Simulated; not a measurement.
# LaOF (P4/nmm):H_i (+1), local modes and isotope shifts

Which modes are local to H_i in LaOF (P4/nmm), and how do they shift with mass?

Main program and level: unnamed code; plane-wave PAW DFT, LDA; finite-displacement force constants among the atoms nearest to a defect, the others at rest.

**1. Set-up**

The cell holds 49 atoms: 16 La, 16 O, 16 F and 1 H. Its edges and angles: a = 8.002 Å, b = 8.002 Å, c = 11.424 Å, α = 90.0°, β = 90.0°, γ = 90.0°. It derives from LaOF (space group P4/nmm). Nearest the centre at fractional (0.375, 0.500, 0.804): O45 at 1.12 Å, H49 at 1.30 Å, La19 at 1.33 Å, O22 at 2.24 Å, O10 at 2.33 Å, F42 at 2.40 Å, La32 at 2.95 Å, La44 at 3.07 Å. The cell carries charge +1.

The cell's shortest repeat is 8.0 Å.

**2. Vibrational modes, charge +1**

Displacing only the atoms next to the defect is far cheaper than the whole cell and serves for modes that stay there; each atom costs up to six self-consistent solves.

The 8 atoms nearest to the defect's light atom are displaced in turn, the others stay at rest.

Contents of phon.qp1/input.yaml:

```yaml
crystal:
  lattice:
    - [8.00238957, 0.0, 0.0]
    - [0.0, 8.00238957, 0.0]
    - [0.0, 0.0, 11.42435399]
  atoms:
    - { symbol: La, position: [0.2476338145, -0.00224097023, 0.35721320361] }
    - { symbol: La, position: [-0.00173499213, 0.24450735345, 0.14207311164] }
    - { symbol: O, position: [-0.00173709262, -0.00335186593, 0.2498489803] }
    - { symbol: O, position: [0.24837547879, 0.24699534759, 0.24939910175] }
    - { symbol: F, position: [0.24650976219, 0.24393840517, -0.00072041306] }
    - { symbol: F, position: [-0.00174775758, -0.00452774734, -0.00192954066] }
    - { symbol: La, position: [0.24864292901, -0.0067797957, 0.85893586152] }
    - { symbol: La, position: [-0.00175139594, 0.24368806895, 0.63807788352] }
    - { symbol: O, position: [-0.00176177376, -0.0062272532, 0.74871609201] }
    - { symbol: O, position: [0.25039604713, 0.24885807273, 0.74984931127] }
    - { symbol: F, position: [0.24901455404, 0.24649639695, 0.50067928839] }
    - { symbol: F, position: [-0.00171905708, -0.00371756268, 0.50043559296] }
    - { symbol: La, position: [0.24788313283, 0.49658470579, 0.35833869801] }
    - { symbol: La, position: [-0.00173841375, 0.74758752452, 0.14192342345] }
    - { symbol: O, position: [-0.00173606659, 0.4964450151, 0.25016099371] }
    - { symbol: O, position: [0.24862572026, 0.74679685038, 0.24979852778] }
    - { symbol: F, position: [0.24552834915, 0.74380958576, -0.00124291139] }
    - { symbol: F, position: [-0.00177009262, 0.49383834824, 0.00170006593] }
    - { symbol: La, position: [0.23338313676, 0.4898375641, 0.86516671669] }
    - { symbol: La, position: [-0.00175175478, 0.74557162656, 0.63989400099] }
    - { symbol: O, position: [-0.00175481214, 0.49469471606, 0.75187311356] }
    - { symbol: O, position: [0.2553219472, 0.74099368986, 0.74998891752] }
    - { symbol: F, position: [0.24747106182, 0.75020759685, 0.49957855461] }
    - { symbol: F, position: [-0.00174590441, 0.49659992035, 0.50169510566] }
    - { symbol: La, position: [0.74889614524, -0.00224171487, 0.35720765932] }
    - { symbol: La, position: [0.49826420932, 0.24652828335, 0.14029904] }
    - { symbol: O, position: [0.49826220062, -0.0028799134, 0.24874468242] }
    - { symbol: O, position: [0.74815010713, 0.24699150742, 0.24939321803] }
    - { symbol: F, position: [0.74998215096, 0.24395089027, -0.00071851971] }
    - { symbol: F, position: [0.49825053823, -0.00569891855, -0.00335644717] }
    - { symbol: La, position: [0.74784021973, -0.00677603785, 0.85892610737] }
    - { symbol: La, position: [0.49823734651, 0.24501785671, 0.63848908104] }
    - { symbol: O, position: [0.4982429873, -0.00190122088, 0.74451506734] }
    - { symbol: O, position: [0.74609800347, 0.24886668523, 0.74984488918] }
    - { symbol: F, position: [0.74749144736, 0.2464782231, 0.50066228429] }
    - { symbol: F, position: [0.49826322986, 0.00441450247, 0.49915977987] }
    - { symbol: La, position: [0.74863860127, 0.49658367809, 0.35833740099] }
    - { symbol: La, position: [0.49826015758, 0.74616795486, 0.14042347681] }
    - { symbol: O, position: [0.49826290478, 0.49611443214, 0.24964112923] }
    - { symbol: O, position: [0.74789694612, 0.74679825201, 0.24979830146] }
    - { symbol: F, position: [0.75099173566, 0.74381798378, -0.00124182137] }
    - { symbol: F, position: [0.49826825726, 0.49865661913, -0.00497158246] }
    - { symbol: La, position: [0.76310695615, 0.48983090748, 0.86517270114] }
    - { symbol: La, position: [0.49824977021, 0.76160093912, 0.62787545015] }
    - { symbol: O, position: [0.49824869091, 0.50380581751, 0.75677846724] }
    - { symbol: O, position: [0.74115074565, 0.74099620899, 0.74999125804] }
    - { symbol: F, position: [0.74905452667, 0.75019759955, 0.49958137389] }
    - { symbol: F, position: [0.49826905383, 0.49958397019, 0.50434807707] }
    - { symbol: H, position: [0.49826554877, 0.60653982644, 0.80374395088] }
  host:
    repeats: [2, 2, 2]
    atoms:
      - { symbol: La, position: [0.5, 0.0, 0.71800177] }
      - { symbol: La, position: [0.0, 0.5, 0.28199823] }
      - { symbol: O, position: [0.0, 0.0, 0.5] }
      - { symbol: O, position: [0.5, 0.5, 0.5] }
      - { symbol: F, position: [0.5, 0.5, 0.0] }
      - { symbol: F, position: [0.0, 0.0, 0.0] }
total_charge: 1
basis:
  ecutwfc: 420
  xc_grid: 2
hamiltonian:
  xc: lda
kpoints:
  mp_grid: { grid: [1, 1, 1] }
scf:
  occupations: { method: fermi_dirac, width: 0.01 }
  max_iter: 80
output: {}
checkpoint:
  read: "../qp1.relax_smeared.run"
  write: "../phon.qp1.run"
  compress: false
  write_wavefunctions: false
  write_every: 100000
phonons:
  supercell: [1, 1, 1]
  displaced_sites: [18, 21, 41, 42, 43, 44, 45, 48]
```

Command:

```sh
$ dft run input.yaml --threads 4 --pin off --max-ram 7536MiB --backend cpu --events-out ev --progress --plain --runs-dir out
```

Numbers of over 12 decimals in the logs are rounded to 6 here.

The log of the run:

```text
[... repeated set-up lines and file paths are left out, and long positions are rounded to six places ...]
Engine: dft, x86_64-unknown-linux-gnu
Pseudopotentials: kind: paw
Pseudopotential: La, paw, valence charge 11, recommended cutoff 420 eV (normal), La.paw
Pseudopotential: O, paw, valence charge 6, recommended cutoff 420 eV (normal), O.paw
Pseudopotential: F, paw, valence charge 7, recommended cutoff 420 eV (normal), F.paw
Pseudopotential: H, paw, valence charge 1, recommended cutoff 420 eV (normal), H.paw
Functional definition: SPW92
  exchange = slater_x
  correlation = pw_c
Crystal: 49 atoms, lattice volume = 731.596 Å³
Basis set: ecut = 420 eV, 14327 PW (Γ), exchange–correlation on 108×108×160 points (8 copies of the dense FFT grid, shifted against one another)
Bands: 241, of which v1, the nominal top of the filled ones, is band 192 counted from 1 (191 counted from 0)
Symmetry: 1 space group operations
k-points: 1
Non-local potential: La, projectors of the file, l = 0: 3, l = 1: 2, l = 2: 2, l = 3: 3
Non-local potential: O, projectors of the file, l = 0: 2, l = 1: 2, l = 2: 1
Non-local potential: F, projectors of the file, l = 0: 2, l = 1: 2, l = 2: 1
Non-local potential: H, projectors of the file, l = 0: 2, l = 1: 1
PAW form: soft (Blöchl's): semilocal exchange-correlation on the pseudo side does not see the compensation charge
PAW frozen core: La, regenerated for the run's functional, and the local potential with it (the file was generated under x = pbe(κ = 0.804, μ = 0.219515), c = pbe(β = 0.066725))
PAW frozen core: O, regenerated for the run's functional, and the local potential with it (the file was generated under x = pbe(κ = 0.804, μ = 0.219515), c = pbe(β = 0.066725))
PAW frozen core: F, regenerated for the run's functional, and the local potential with it (the file was generated under x = pbe(κ = 0.804, μ = 0.219515), c = pbe(β = 0.066725))
PAW one-centre angular grid: La, 590 points (default); XC on 64 Gauss nodes
PAW one-centre angular grid: O, 110 points (default); XC on 64 Gauss nodes
PAW one-centre angular grid: F, 110 points (default); XC on 64 Gauss nodes
PAW one-centre angular grid: H, 110 points (default); XC on 64 Gauss nodes
Initial density: read from a saved state, or passed on in memory by an earlier SCF of this step, an earlier step, the calling program or the single point that the run made first
Initial wavefunctions: those read from a saved state, or passed on in memory by an earlier step or the calling program
Functional: x = slater, c = lda
iter 1 solved again at ethr=5.06e-12 eV; its pass at ethr=3.10e-3 eV (dr2=1.94e-8 eV) is discarded
SCF iter   1: F=—  HF=-118929.896352 eV  |F-HF|=—  |Δ(HF+E_count)|=         —  Δρ=1.49e-6  dr2=1.95e-8  ethr=5.06e-12  ⟨swp⟩=4.0  Hψ=690  notcnv=0
preconditioner: auto → Resta (q_TF=auto, 2.450 Å⁻¹)  ε∞=4.6  [insulator: Δε(μ)=4.521 eV  Ē_g=13.517 eV  σ=0.010 eV  W_gap=1.00  n_scr=180 (ndim 8)  ℏωp=25.8 eV  f_vac=0.065  D(μ)=0.00/eV (n_scr^D=0)  ε∞_Penn≈4.6]
SCF iter   2: F=—  HF=-118929.896352 eV  |F-HF|=—  |Δ(HF+E_count)|=   1.56e-9  Δρ=7.51e-7  dr2=7.57e-9  ethr=5.06e-12  ⟨swp⟩=2.0  Hψ=393  notcnv=0
SCF iter   3: F=—  HF=-118929.896352 eV  |F-HF|=—  |Δ(HF+E_count)|=  2.47e-10  Δρ=4.82e-7  dr2=3.20e-9  ethr=1.97e-12  ⟨swp⟩=2.0  Hψ=282  notcnv=0
SCF iter   4: F=—  HF=-118929.896352 eV  |F-HF|=—  |Δ(HF+E_count)|=  1.46e-11  Δρ=2.33e-7  dr2=2.98e-10  ethr=1.00e-12  ⟨swp⟩=2.0  Hψ=383  notcnv=0
SCF iter   5: F=-118929.896352 eV  HF=-118929.896352 eV  |F-HF|=0.00e0  |Δ(HF+E_count)|=  4.37e-11  Δρ=5.85e-8  dr2=2.32e-11  ethr=1.00e-12  ⟨swp⟩=4.0  Hψ=883  notcnv=0
SCF 1 converged in 5 iterations: F = -118929.896352 eV  dr2 = 2.32e-11
[...]
SCF 2 converged in 9 iterations: F = -118929.896294 eV  dr2 = 4.57e-12
[...]
SCF 3 converged in 4 iterations: F = -118929.896306 eV  dr2 = 3.98e-12
[...]
SCF 9 converged in 4 iterations: F = -118929.896321 eV  dr2 = 2.84e-12
[...]
SCF 10 converged in 9 iterations: F = -118929.896326 eV  dr2 = 5.53e-12
[...]
SCF 11 converged in 4 iterations: F = -118929.896322 eV  dr2 = 2.91e-12
[...]
SCF 12 converged in 9 iterations: F = -118929.896324 eV  dr2 = 5.18e-12
[...]
SCF 13 converged in 4 iterations: F = -118929.896335 eV  dr2 = 2.19e-12
[...]
SCF 14 converged in 9 iterations: F = -118929.896323 eV  dr2 = 1.57e-12
[...]
SCF 45 converged in 4 iterations: F = -118929.896293 eV  dr2 = 3.50e-12
[...]
SCF 46 converged in 9 iterations: F = -118929.896313 eV  dr2 = 3.80e-12
[...]
SCF 47 converged in 4 iterations: F = -118929.896315 eV  dr2 = 3.77e-12
[...]
SCF 48 converged in 10 iterations: F = -118929.896315 eV  dr2 = 4.74e-12
[...]
SCF 49 converged in 4 iterations: F = -118929.896297 eV  dr2 = 5.15e-12
SCF converged after 5 iterations
Free energy (F): -118929.896352 eV
Harris-Foulkes:  -118929.896352 eV  (|F-HF|=0.00e0)
Internal energy: -118929.896352 eV  (E = F + TS)
E sigma→0 (E₀):  -118929.896352 eV
Fermi energy:    10.641124 eV
--- Per-component energies (eV) ---
  E_band       = -591.689838
  E_kinetic    = 9203.138258
  E_local      = -19153.459716  (includes V_loc(G=0)·N_el)
  E_nonlocal   = 3617.573411
  E_hartree    = 7001.147356
  E_xc         = -4653.271127
  E_vxc        = -5506.927814  (∫ρ·V_xc dr)
  E_paw        = -89272.410090  (= ΣΔE_a)
  E_vpaw       = -2754.379397  (= ΣTr[D̂ρ^β])
  E_aug_tail   = 0.070668  (compensation charges beyond the density's cutoff)
  E_ewald      = -25681.211345
  E_core_change = 8.526233  (= ΣΔE_core)
  E_smearing   = -0.000000  (= −TS)
  E_closure    = 0.000000  (closes the sum)
  E_deformation_potential = 19.359602  (in the stress; not in F)
  Σ components = -118929.896352   (vs F -118929.896352, Δ=0.00e0)
--- Forces (eV/Å), atoms counted from 1 ---
  atom   1  La     0.00136616     0.00151599    -0.00299366
  atom   2  La    -0.00040170    -0.00107757    -0.00843192
  [... 7 atoms left out ...]
  atom  10  O      0.00204832     0.00020822    -0.00255150
  [... 6 atoms left out ...]
  atom  17  F     -0.00043610    -0.00118440     0.00301922
  [... 1 atom left out ...]
  atom  19  La    -0.00252940    -0.00065840     0.00422059
  [... 1 atom left out ...]
  atom  21  O      0.00034261    -0.00013736    -0.00250778
  atom  22  O      0.00241103     0.00081919    -0.00224003
  [... 9 atoms left out ...]
  atom  32  La     0.00110109    -0.00772016     0.00168342
  [... 9 atoms left out ...]
  atom  42  F     -0.00058949     0.00203167     0.00296609
  [... 1 atom left out ...]
  atom  44  La     0.00011878     0.00773422     0.00470320
  atom  45  O     -0.00060890    -0.00290105    -0.00044253
  [... 3 atoms left out ...]
  atom  49  H     -0.00013329     0.00021605     0.00053783
  max |Σ_I F_I| component: 1.73e-6 eV/Å
--- Band table (eV) ---
  k-point 0: bands = ["-21.2025", "-21.0849", "-21.0524", "-20.9764", [... 233 left out ...] "14.0403", "14.0463", "14.0507", "14.0683"]
--- Phonons: 48 displaced members + reference (amplitude 0.0025 Å, Σ member SCF iterations 320) ---
  symmetry images taken by strict's conditions (phonons.symmetry_images: auto; settled by no image being taken that strict refuses)
  force constants formed among 8 of 49 sites (La 18, O 21, F 41, La 42, La 43, O 44, O 45, H 48); the other 41 at rest. The modes move the named sites alone.
  the frequencies, the zero-point energy and the sums are of the block with the acoustic sum rule laid on its rows. Row sums over every site: 4.6e-4 eV/Å² at the most
  transpose residual: 5.0e-4 eV/Å²
  largest component of a force at the reference: 7.7e-3 eV/Å on a named site, 8.4e-3 eV/Å on a site at rest
  frequencies among the named sites at Γ of the cell (cm⁻¹): 104.12 129.66 132.23 141.53 151.30 155.87 160.86 171.51 205.05 215.79 227.50 240.70 270.85 290.33 326.17 338.99 350.93 380.84 413.01 434.20 439.13 768.61 945.29 3489.57
  unstable modes among the named sites: 0
  frequencies as built, with no sum rule (cm⁻¹): 104.12 129.66 132.23 141.52 151.30 155.87 160.86 171.51 205.05 215.79 227.51 240.71 270.85 290.34 326.17 338.99 350.93 380.84 413.01 434.20 439.12 768.61 945.29 3489.58
  zero-point energy: 0.649928 eV/cell   skipped modes (ω ≤ 0): 0
  not written: the harmonic force-constant file, the file of eigenvectors (these modes' are written with the force constants), the density of states and the dispersion, which are of every site
```

Wall time 2.5 min (4 threads of Intel Xeon Platinum 8259CL at 2.50GHz (Skylake/Cascade Lake), shared host); peak memory 1 GiB; 9 min of CPU time.

Frequencies (cm⁻¹): 104, 130, 132, 142, 151, 156, 161, 172, 205, 216, 228, 241, 271, 290, 326, 339, 351, 381, 413, 434, 439, 769, 945, 3490.

The highest modes, neighbours within 0.3 cm⁻¹ together, with the atoms that hold the largest share of the mass-weighted motion:

```
mode (cm⁻¹)  modes  mostly on  share
       3490      1        H49   0.94
        945      1        H49   0.98
        769      1        H49   0.95
        439      1  3 O atoms   0.97
        434      1  3 O atoms   0.97
        413      1  3 O atoms   0.97
        381      1  3 O atoms   0.94
        351      1  3 O atoms   1.00
        339      1  3 O atoms   0.97
        326      1  3 O atoms   0.71
        290      1  3 O atoms   0.92
        271      1  3 O atoms   0.92
```

Displacements in the mode at 3490 cm⁻¹, the longest set to 1:

| atom | x | y | z |
| --- | --- | --- | --- |
| H49 | 0.00 | -0.84 | -0.55 |
| O45 | 0.00 | 0.05 | 0.03 |

The same force constants with one atom's mass changed (harmonic; one of equivalent atoms and modes; a selection: the three modes with most weight on each atom were tried, and rows pass where the shift fits the atom's share). 0.113 u is the muon, whose zero-point motion makes the harmonic value poor.

```
atom  mass (u)  new mass (u)  mode (cm⁻¹)  with the new mass (cm⁻¹)  old over new
 H49     1.008         0.113         3490                     10123         0.345
 H49     1.008         0.113          945                      2798         0.338
 H49     1.008         0.113          769                      2244         0.343
 H49     1.008         2.014         3490                      2542         1.373
 H49     1.008         2.014          945                       675         1.400
 H49     1.008         2.014          769                       561         1.370
 H49     1.008         3.016         3490                      2137         1.633
 H49     1.008         3.016          945                       558         1.693
 H49     1.008         3.016          769                       483         1.590
 O45    15.999        17.999          434                       421         1.031
 O46    15.999        17.999          413                       403         1.026
 O46    15.999        17.999          351                       341         1.030
 O46    15.999        17.999          339                       331         1.024
 O45    15.999        17.999          326                       316         1.031
 O45    15.999        17.999          290                       278         1.042
```

**3. What came out**

```
atoms displaced      : 8
highest modes        : 3490, 945, 769, 439 cm⁻¹
highest mode lies on : H49, share 0.94
```

What this shows: The highest mode among the displaced atoms lies at 3490 cm⁻¹, with a share of 0.94 on H49. More than 3 % above the host's highest zone-centre mode (552 cm⁻¹, from a linear-response run of the host's unit cell, which may be at another functional or a lower cutoff, so it is good to some per cent) lie 3490 cm⁻¹ (H49), 945 cm⁻¹ (H49), 769 cm⁻¹ (H49). A mode above the host's spectrum can't spread into the crystal, and holding atoms can only lower the highest mode, so that one is local unless the host has higher modes off the zone centre. In the relaxed cell the nearest neighbours of H49 are O45 at 0.98 Å, O46 at 2.30 Å and O22 at 2.31 Å. Deuterium moves the 3490 cm⁻¹ mode to 2542 cm⁻¹, a ratio of 1.373 against √2 = 1.414 for a hydrogen on a fixed wall. These values are harmonic: anharmonicity lowers a free stretch of hydrogen by some per cent, and for hydrogen in a short hydrogen bond or a bridge it is much larger. Limits: harmonic modes at zero temperature, the far atoms held, one cell of 49 atoms sampled at the zone centre, and LDA's own bond lengths, which move frequencies by a few per cent.

[Logs are printed without paths, hosts, clocks, repeated set-up lines and the standing remarks that a program may print on its own settings, such as how far it seeks lower states.]

[Hosts, paths, dates, database ids (printed as entryN), source tags and the programs' standing remarks are cut or masked in the printed files.]

[For some hosts the program warned that the k-mesh of the response run may be too coarse for force constants and the static dielectric constant; such warnings are not shown here.]
